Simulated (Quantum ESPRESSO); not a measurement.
## Ca2Si: pressure against volume, fitted and tested on a withheld row

System: Ca2Si, 2 Ca and 1 Si in the cell, space group Fm-3m. From the study “Ca2Si (Fm-3m): a mode Grüneisen parameter, worked out”.

Method: DFT LDA, scalar-relativistic, plane waves, JTH PAW pseudopotentials (Quantum ESPRESSO 7.5). Settings shared by all rows: cutoff 50 Ry, 8×8×8 k-mesh, fixed occupations, SCF threshold 1.00e-12 Ry.

Each row is one run; the cell is scaled evenly and the fractional positions agree within 0.0002.

Results; the value marked ? is withheld (times on 4 MPI ranks of Arm Neoverse V1, shared host):

| volume (Å³/atom) | pressure (GPa) | time |
| --- | --- | --- |
| 26.884 | 2.918 | 27 s |
| 27.742 | 1.347 | 29 s |
| 28.6 | ? | 28 s |
| 29.458 | -1.183 | 26 s |
| 30.316 | -2.196 | 27 s |

Q: Choose a law, fit it, and give the withheld pressure (volume = 28.6 Å³/atom).

**Law.** The bulk modulus is B = −dP/d ln V, and it changes with volume, so the pressure is fitted as a parabola in u = ln(V/28.6). In symbols, P = c0 + c1 u + c2 u², with pressure in GPa.

**Fit.** Least squares on 4 rows gives c0 = -0.010949, c1 = -42.2321 and c2 = 81.9319.

```
volume (Å³/atom)          u  computed      fit  computed − fit
          26.884  -0.061875     2.918   2.9159          0.0021
          27.742  -0.030459     1.347   1.3514         -0.0044
          29.458   0.029559    -1.183  -1.1877          0.0047
          30.316   0.058269    -2.196  -2.1936         -0.0024
```

At V = 28.6, where u = 0, the slope gives B = −dP/d ln V = 42.2 GPa. The fit crosses zero pressure at u = -2.6e-4, V = 28.59 Å³/atom.

**Prediction.** At volume = 28.6 Å³/atom, u = 0, so the law predicts -0.0109 GPa. The computed value is -0.010 GPa, 0.0009 above the prediction. The row lies between fitted rows, so this is an interpolation.

[Host names and launcher messages were left out of these logs when they were recorded.]

[Logs are printed without paths, hosts, clocks, repeated set-up lines and the standing remarks that a program may print on its own settings, such as how far it seeks lower states.]

[Hosts, paths, dates, database ids (printed as entryN), source tags and the programs' standing remarks are cut or masked in the printed files.]
